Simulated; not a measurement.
# Calculated records

Some values are withheld and marked by numbers in brackets.

## Molecular dynamics of bare MgSe nanocube (64 atoms)

The cell holds 64 atoms: 32 Se and 32 Mg. Its edges and angles: a = 20.177 Å, b = 20.177 Å, c = 20.177 Å, α = 90.0°, β = 90.0°, γ = 90.0°. It derives from MgSe (rock-salt). block of 4 x 4 x 4 atoms cut along {100} from rock-salt MgSe (a = 5.451 A), 12 A of vacuum; not relaxed, displaced by a Gaussian of 0.02 A. Vacuum lies along a, b and c.

- method: Kohn-Sham DFT, PBE, PAW (set soft_2, large core), plane waves
- program: unnamed code
- settings of one run: cutoff 420 eV, 1×1×1 k-mesh, Fermi-Dirac occupations, smearing width 0.025 eV
- cost: 2 runs, 18 min in all on 8 threads of Arm Neoverse V2, shared host (the runs of this entry)
- notes: The database entry behind the starting cell differs from later determinations by our own check (0.1 to 0.3 % short, probably kX units). The program’s warnings: datasets by core and xc potential rough in thin density. The run spans 0.13 ps, too short for its means to be equilibrium values. Between filled and empty levels lie 1.95 eV (at Γ alone); a semilocal functional tends to put such gaps too low.
- mean temperature, second half: [1]
- temperature swing, second half: 108.3 K
- slope of the conserved energy against time, by least squares: -0.4673 meV/atom/ps
- free energy per atom: -2251.9221 eV/atom
- r.m.s. force component: 0.6627 eV/Å
- spacing of highest filled and lowest empty level: 1.949 eV
- wall time of the 2 DFT runs: 18 min

Q: Give the missing entries.

[1] mean temperature, second half (bare MgSe nanocube): 461.1 K. Over the second half of 130 fs the temperature averages 461 K, falling from about 587 to 299 K (means over the first and last quarter of that half). The conserved energy stays within 0.10 meV/atom, peak to peak.

[Hosts, paths, dates, database ids (printed as entryN), source tags and the programs' standing remarks are cut or masked in the printed files.]
